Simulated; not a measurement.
# Optical response of AgBr, part 2 of 2

Wanted: where AgBr starts to absorb, how strongly, and its refractive index. The cell comes from an older database entry, whose edges can differ from later determinations, mostly by under a per cent.

DFT, PBE, plane-wave PAW, default files, scalar-relativistic, independent-particle optical response without local fields.

So far. Step 2 (Ground state and bands): There is a gap, 0.67 eV on the path, so no carriers' term is needed. The cell is left with a pressure of 2.3 GPa, as it stands unrelaxed at this level.

The database entry behind the starting cell differs from later determinations by our own check (about 0.6 % short of the room-temperature cell), so it need not match the best structure at ambient conditions.

## (3) Spectrum

The spectrum is a sum over vertical transitions between filled and empty bands at the fixed density, so many empty bands are needed.

This step: DFT, PBE, plane-wave PAW, default files, scalar-relativistic, independent-particle optical response without local fields.

input.yaml reads:

```yaml
crystal:
  lattice:
    - [0.0, 2.87015, 2.87015]
    - [2.87015, 0.0, 2.87015]
    - [2.87015, 2.87015, 0.0]
  atoms:
    - { symbol: Ag, position: [0.0, 0.0, 0.0] }
    - { symbol: Br, position: [0.5, 0.5, 0.5] }
kpoints:
  mp_grid: { grid: [7, 7, 7] }
scf:
  occupations: { method: fixed }
hamiltonian:
  xc: pbe
  pseudopotentials: { kind: paw }
output:
  optics:
    e_range: [0, 20]
    de: 0.05
    sigma: 0.1
    nscf_kmesh: { grid: [8, 8, 8] }
    bands: { spectra_wanted_up_to: 20 }
```

The run is started by

```bash
$ dft run input.yaml --threads 4 --pin off --max-ram 8192MiB --backend cpu --events-out ev --progress --plain --runs-dir out
```

Numbers of over 12 decimals in the logs are rounded to 6 here.

The log of the run:

```text
[...]
Crystal: 2 atoms, lattice volume = 47.287 Å³
Basis set: ecut = 420 eV, 941 PW (Γ)
Bands: 17, of which v1, the nominal top of the filled ones, is band 13 counted from 1 (12 counted from 0)
Symmetry: 48 space group operations
[...]
k-points: 20 of 343
[...]
SCF iter   1: F=—  HF=-10374.346931 eV  |F-HF|=—  |Δ(HF+E_count)|=         —  Δρ=3.74e-4  dr2=3.98e-5  ethr=1.77e-3  ⟨swp⟩=5.0  Hψ=1409  notcnv=0  defer=36
[...]
SCF iter   7: F=-10374.348644 eV  HF=-10374.348644 eV  |F-HF|=5.46e-12  |Δ(HF+E_count)|=   2.30e-9  Δρ=7.19e-8  dr2=1.25e-12  ethr=1.00e-12  ⟨swp⟩=4.2  Hψ=1453  notcnv=0
SCF 1 converged in 7 iterations: F = -10374.348644 eV  dr2 = 1.25e-12
[...]
NSCF: frozen V_eff on 29 k-points
output.optics: what the bands over the 38 summed would add to eps1, eps2 and the energy-loss function is held between a lower and an upper bound (7 Lanczos steps). eps1, eps2 and their loss function (loss_summed_bands) are given on every row as the summed bands alone make them. Along an axis, on a row where the two bounds hold the loss function to about 1 % of the greater of itself and 0.5 % of |1/eps|, its cell (loss_completed) is given, with the completed eps1 and eps2 that it is formed of (a cell that is left empty reads nan in the table and null in the record). The two bounds hold it so along every axis on all 401 rows up to 20.000 eV. [rest of the remark cut]
SCF converged after 7 iterations
Free energy (F): -10374.348644 eV
[...]
Internal energy: -10374.348644 eV  (E = F + TS)
E sigma→0 (E₀):  -10374.348644 eV
Fermi energy:    8.135042 eV
[...]
--- Band table (eV; the first three rows and the last of 20) ---
  k-point 0: bands = [... 9 lower, 5.4100, 6.2732, 6.2732, 6.2732, 8.8803, 18.1312, 18.1312, 18.1312]
  k-point 1: bands = [... 9 lower, 5.4654, 5.8989, 6.8418, 6.8418, 9.9242, 16.5539, 17.6007, 17.6007]
  k-point 2: bands = [... 9 lower, 5.5937, 5.9227, 7.6200, 7.6200, 11.3996, 15.0948, 16.0860, 16.0860]
  k-point 19: bands = [... 9 lower, 5.7749, 5.9968, 6.1176, 6.9163, 11.9007, 14.9099, 16.0706, 16.3319]
```

Elapsed: 4.3 s, on 4 threads of Intel Xeon Platinum 8375C at 2.90GHz (Ice Lake), shared host; peak memory 0.69 GiB; 15 s of CPU time.

Read-outs, printed or worked out from the files:

- electronic dielectric constant ε∞, mean over x, y and z (by symmetry where fewer were run): 6.407
- absorption onset, first axis (α over 10⁴ cm⁻¹, or the direct gap if that lies higher): 2.607 eV
- main peak of Im epsilon, first axis: 4.490 eV
- photocurrent from vertical transitions in a film 500 nm thick on a perfect mirror (two passes), AM1.5G, no front reflection, all carriers collected: 4.934 mA/cm²
- least direct gap on the mesh: 2.607 eV
- bands summed: 38
- spectra valid up to: 31.96 eV
- program's estimate of the k-sum error in Im epsilon: 0.12 %
- electrons in the f-sum: 15.39

The Im ε, any direction by photon energy; read off at these points:

| photon energy (eV) | Im ε, any direction |
| --- | --- |
| 2.00 | 0 |
| 2.50 | 0.0593 |
| 3.00 | 2.31 |
| 3.50 | 3.20 |
| 4.00 | 8.55 |
| 4.50 | 13.3 |
| 5.00 | 8.45 |
| 5.50 | 4.25 |
| 5.90 | 5.24 |
| 6.00 | 5.09 |
| 6.50 | 3.84 |
| 7.00 | 3.61 |
| 7.50 | 4.45 |
| 7.80 | 5.49 |
| 8.00 | 5.36 |
| 8.50 | 4.33 |
| 9.00 | 3.53 |
| 9.50 | 3.73 |
| 10.00 | 3.83 |
| 10.50 | 3.87 |
| 11.00 | 2.98 |
| 11.50 | 2.61 |
| 12.00 | 2.33 |
| 12.50 | 1.44 |
| 13.00 | 1.06 |
| 13.50 | 0.992 |
| 14.00 | 1.02 |
| 14.50 | 1.01 |
| 15.00 | 1.09 |
| 15.50 | 1.16 |
| 16.00 | 1.15 |
| 16.50 | 0.913 |
| 17.00 | 0.945 |
| 17.50 | 1.16 |
| 18.00 | 1.09 |
| 18.50 | 0.988 |
| 19.00 | 0.942 |
| 19.50 | 0.950 |
| 20.00 | 0.784 |

Table of Re ε, any direction by photon energy:

photon energy (eV), Re ε, any direction and a bar from the least value:
```
      0.0        6.4 ##################
      0.5        6.5 ##################
      1.0        6.6 ##################
      1.5        6.9 ###################
      2.0        7.5 ####################
      2.5        9.0 ########################
      3.0        9.6 #########################
      3.5       10.2 ##########################
      4.0       11.9 ##############################
      4.5        5.0 ###############
      5.0       -1.8 
      5.5        1.6 #######
      6.0        1.5 #######
      6.5        1.3 #######
      7.0        2.3 #########
      7.5        2.9 ##########
      8.0        1.2 ######
      8.5        0.4 #####
      9.0        0.9 ######
      9.5        0.2 ####
     10.0        0.7 #####
     10.5       -1.1 ##
     11.0       -0.4 ###
     11.5       -0.9 ##
     12.0       -0.7 ##
     12.5       -1.0 ##
     13.0       -0.3 ###
     13.5        0.0 ####
     14.0        0.2 ####
     14.5        0.3 #####
     15.0        0.5 #####
     15.5        0.4 #####
     16.0        0.3 ####
     16.5        0.4 #####
     17.0        0.6 #####
     17.5        0.6 #####
     18.0        0.3 #####
     18.5        0.6 #####
     19.0        0.4 #####
     19.5        0.3 ####
     20.0        0.4 #####
```

The refractive index n and extinction k by photon energy:

```csv
photon energy (eV),n,k
0,2.53,0
1,2.57,0
2,2.74,0
3,3.12,0.371
4,3.64,1.17
5,1.85,2.28
6,1.85,1.38
7,1.81,0.999
8,1.83,1.47
9,1.50,1.18
10,1.51,1.27
11,1.14,1.31
12,0.933,1.25
13,0.624,0.851
14,0.790,0.647
15,0.918,0.592
16,0.853,0.675
17,0.931,0.507
18,0.847,0.643
19,0.836,0.563
20,0.782,0.502
```

Values under 1 per cm are given as 1. Absorption coefficient, any direction against photon energy:

photon energy (eV), log10 absorption coefficient, any direction (1/cm) and a bar:
```
    0.000        0.0 
    0.500        0.0 
    1.000        0.0 
    1.500        0.0 
    2.000        0.0 
    2.500        3.4 ################
    3.000        5.1 ########################
    3.500        5.2 #########################
    4.000        5.7 ###########################
    4.500        6.0 #############################
    5.000        6.1 #############################
    5.500        5.8 ############################
    6.000        5.9 #############################
    6.500        5.9 ############################
    7.000        5.9 ############################
    7.500        5.9 #############################
    8.000        6.1 #############################
    8.500        6.1 #############################
    9.000        6.0 #############################
    9.500        6.1 #############################
   10.000        6.1 #############################
   10.500        6.2 ##############################
   11.000        6.2 ##############################
   11.500        6.2 ##############################
   12.000        6.2 ##############################
   12.500        6.2 ##############################
   13.000        6.0 #############################
   13.500        6.0 #############################
   14.000        6.0 #############################
   14.500        6.0 #############################
   15.000        6.0 #############################
   15.500        6.0 #############################
   16.000        6.0 #############################
   16.500        6.0 #############################
   17.000        5.9 #############################
   17.500        6.0 #############################
   18.000        6.1 #############################
   18.500        6.0 #############################
   19.000        6.0 #############################
   19.500        6.1 #############################
   20.000        6.0 #############################
```

The loss function −Im 1/ε at q → 0, any direction has structure finer than the step of the table below, so its rows give means over 0.5 eV, whole bins alone (the curve runs from 0 to 20 eV). Peaks (eV: height): 13.55: 1.01, 16.25: 0.924, 18.15: 0.950.

Loss function −Im 1/ε at q → 0, any direction against energy loss; means over each step:

energy loss (eV), loss function −Im 1/ε at q → 0, any direction and a bar:
```
      2.0       0.00 
      2.5       0.00 
      3.0       0.02 #
      3.5       0.03 #
      4.0       0.04 #
      4.5       0.07 ##
      5.0       0.13 ####
      5.5       0.21 ######
      6.0       0.18 ######
      6.5       0.23 #######
      7.0       0.20 ######
      7.5       0.16 #####
      8.0       0.18 #####
      8.5       0.23 #######
      9.0       0.26 ########
      9.5       0.26 ########
     10.0       0.25 ########
     10.5       0.26 ########
     11.0       0.34 ##########
     11.5       0.35 ###########
     12.0       0.40 ############
     12.5       0.50 ###############
     13.0       0.83 #########################
     13.5       0.99 ##############################
     14.0       0.96 #############################
     14.5       0.89 ###########################
     15.0       0.77 #######################
     15.5       0.75 #######################
     16.0       0.83 #########################
     16.5       0.89 ###########################
     17.0       0.75 #######################
     17.5       0.69 #####################
     18.0       0.85 ##########################
     18.5       0.79 ########################
     19.0       0.87 ##########################
     19.5       0.95 #############################
```

Optical constants at common wavelengths, from n + ik = √ε:

```csv
wavelength (nm),n,k,R (%),1/α
1550,2.56,0.000,19.2,over 1 mm
800,2.64,0.000,20.3,over 1 mm
633,2.73,0.000,21.5,over 1 mm
532,2.87,0.000,23.3,over 1 mm
405,3.12,0.390,27.1,83 nm
248,1.85,2.282,44.5,8.6 nm
193,1.66,1.219,22.4,13 nm
```

Rows near the edge hang on the gap, which this functional as a rule makes too small, and phonon-assisted absorption is left out.

Through 1 µm of it, D65 light comes out yellow (x = 0.429, y = 0.516; 60 % transmitted). A larger true gap would move the edge to shorter wavelengths and change the colour.

The f-sum over the summed bands holds 15.4 of the cell's 26 electrons outside the frozen cores, 10 of which lie in bands more than 12 eV below the Fermi level, whose transitions come at higher energies. Up to 20 eV the strength has a mean oscillator energy of 7.3 eV, well above the main peak, so higher transitions carry much of it.

## (4) Static response with local fields

A static field by perturbation theory: the induced potential is included, and the Born charges come with it.

This step: DFT, PBE, plane-wave PAW, default files, scalar-relativistic, static field response by perturbation theory with local fields.

input.yaml, the sections that differ from step 3:

```yaml
dielectric: {}
# crystal, kpoints, scf, hamiltonian: as in step 3
# output: removed
```

The log of the run:

```text
[...]
Crystal: 2 atoms, lattice volume = 47.287 Å³
Basis set: ecut = 420 eV, 941 PW (Γ), exchange–correlation on 60×60×60 points (8 copies of the dense FFT grid, shifted against one another)
Bands: 17, of which v1, the nominal top of the filled ones, is band 13 counted from 1 (12 counted from 0)
Symmetry: 48 space group operations
k-points: 40 of 343 (irreducible under 8 space group operations, time reversal used)
[...]
SCF iter   1: F=—  HF=-10374.346967 eV  |F-HF|=—  |Δ(HF+E_count)|=         —  Δρ=3.77e-4  dr2=3.74e-5  ethr=1.77e-3  ⟨swp⟩=5.0  Hψ=2829  notcnv=0  defer=75
[...]
SCF iter   7: F=-10374.348617 eV  HF=-10374.348617 eV  |F-HF|=1.82e-12  |Δ(HF+E_count)|=   2.89e-9  Δρ=1.70e-7  dr2=7.51e-12  ethr=1.00e-12  ⟨swp⟩=4.2  Hψ=2823  notcnv=0
SCF 1 converged in 7 iterations: F = -10374.348617 eV  dr2 = 7.51e-12
[...]
DFPT response loops at Γ: preconditioner auto → none (the input reference at scf.mixing.eps_inf says where Resta's filter doesn't serve); β = 0.50; Broyden in place of MSR1
── the response to a field inside a basis, on 8×8×8 k-points: an SCF that follows is theirs, and a resumed run solves both again ──
Bands: 14, of which v1, the nominal top of the filled ones, is band 13 counted from 1 (12 counted from 0)
k-points: 60 of 512 (irreducible under 12 space group operations)
[...]
Eigensolver: Dense (60 Hₖ)
SCF iter   1: F=—  HF=-10374.345467 eV  |F-HF|=—  |Δ(HF+E_count)|=         —  Δρ=3.70e-4  dr2=7.51e-6  ethr=1.00e-1
[...]
SCF iter   4: F=-10374.345485 eV  HF=-10374.345485 eV  |F-HF|=7.24e-9  |Δ(HF+E_count)|=   1.37e-7  Δρ=1.31e-5  dr2=3.96e-8  ethr=5.17e-9
SCF 1 converged in 4 iterations: F = -10374.345485 eV  dr2 = 3.96e-8
[...]
SCF converged after 7 iterations
Free energy (F): -10374.348617 eV
[...]
Internal energy: -10374.348617 eV  (E = F + TS)
E sigma→0 (E₀):  -10374.348617 eV
Fermi energy:    8.135038 eV
[...]
--- Band table (eV; the first three rows and the last of 40) ---
  k-point 0: bands = [... 9 lower, 5.4100, 6.2732, 6.2732, 6.2732, 8.8803, 18.1311, 18.1311, 18.1311]
  k-point 1: bands = [... 9 lower, 5.4654, 5.8989, 6.8418, 6.8418, 9.9241, 16.5539, 17.6007, 17.6007]
  k-point 2: bands = [... 9 lower, 5.5937, 5.9227, 7.6200, 7.6200, 11.3996, 15.0947, 16.0860, 16.0860]
  k-point 39: bands = [... 9 lower, 5.7749, 5.9968, 6.1176, 6.9163, 11.9006, 14.9099, 16.0706, 16.3319]
--- Dielectric response (ions clamped): 3 representative field directions + reference, inside a basis on a mesh of 512 k-points (Σ response iterations 15) ---
  ε∞ (high-frequency dielectric tensor):
        6.129059     0.000000    -0.000000
        0.000000     6.129059    -0.000000
       -0.000000    -0.000000     6.129059
  Born effective charges Z* (e; rows j = field, columns β = displacement):
    site 0:
         1.52000   -0.00000   -0.00000
         0.00000    1.52000   -0.00000
        -0.00000    0.00000    1.52000
    site 1:
        -1.52000    0.00000    0.00000
        -0.00000   -1.52000    0.00000
         0.00000   -0.00000   -1.52000
  Z* charge neutrality: 1.951e-4 e pre-enforcement
  solved inside a basis spanned on kpoints, on 8×8×8 k-points, its susceptibility summed on 12×12×12: ε∞ is read to err by 1.6e-2, Z* by 2.0e-2 e (field_mesh: kpoints solves on kpoints); Z* is corrected for what the basis lacks
```

Wall time 7.8 s (4 threads); peak memory 0.55 GiB; 28 s of CPU time.

Read-outs, printed or worked out from the files:

- electronic dielectric constant ε∞, mean over x, y and z (by symmetry where fewer were run): 6.129

ε∞ with local fields:

```
6.13 0.00 0.00
0.00 6.13 0.00
0.00 0.00 6.13
```

Diagonal elements. Born, by row:

| atom | Z*xx (e) | Z*yy (e) | Z*zz (e) |
| --- | --- | --- | --- |
| Ag1 | 1.52 | 1.52 | 1.52 |
| Br2 | -1.52 | -1.52 | -1.52 |

Mean Born charges are Ag +1.52 and Br -1.52, against formal valences of +1 and -1. That of Ag exceeds its valence by 52 %, the mark of charge moving along hybridised bonds as the atoms shift.

## (5) Results

- gap on the path: 0.672 eV
- least direct gap on the path: 2.61 eV
- electronic dielectric constant ε∞, mean over x, y and z (by symmetry where fewer were run) (independent particles): 6.41
- absorption onset, first axis (α over 10⁴ cm⁻¹, or the direct gap if that lies higher): 2.61 eV
- main peak of Im epsilon, first axis: 4.49 eV
- photocurrent from vertical transitions in a film 500 nm thick on a perfect mirror (two passes), AM1.5G, no front reflection, all carriers collected: 4.93 mA/cm²
- electronic dielectric constant ε∞, mean over x, y and z (by symmetry where fewer were run) (static response with local fields): 6.13

What this shows: At this level (PBE, independent particles) AgBr has ε∞ = 6.41 (6.13 with local fields) and n = 2.56 at 1550 nm; absorption sets in near 2.6 eV, and Im ε peaks at 4.5 eV. The gap is indirect (0.67 eV), so absorption without phonons can begin only at the direct gap of 2.61 eV. Lines 0.1 eV wide carry a tail of absorption under the direct gap, past the threshold already at 2.55 eV. Absorption passes 10⁴ cm⁻¹ from the direct gap on, 2.61 eV, inside the visible range. Distinct maxima of Im ε, read by a parabola through the highest points, lie at 4.49 eV (13), 5.91 eV (5.2), 7.82 eV (5.5) and 10.31 eV (4.4). The f-sum over the summed bands holds 15.4 of the cell's 26 electrons outside the frozen cores, 10 of which lie in bands more than 12 eV below the Fermi level, whose transitions come at higher energies. Up to 20 eV the strength has a mean oscillator energy of 7.3 eV, well above the main peak, so higher transitions carry much of it. Through 1 µm of it, D65 light comes out yellow (x = 0.429, y = 0.516; 60 % transmitted). A larger true gap would move the edge to shorter wavelengths and change the colour. With local fields and the functional's kernel the static response is 6.13 against 6.41 for independent particles (-4 %). In the base spectrum excitons and phonon-assisted transitions are missing, and so are local fields; PBE gaps are as a rule too small, which pulls the onset down and ε∞ up. In the base run ε includes the program's bounded estimate of what the bands above those summed add.

[Logs are printed without paths, hosts, clocks, repeated set-up lines and the standing remarks that a program may print on its own settings, such as how far it seeks lower states.]

[Hosts, paths, dates, database ids (printed as entryN), source tags and the programs' standing remarks are cut or masked in the printed files.]
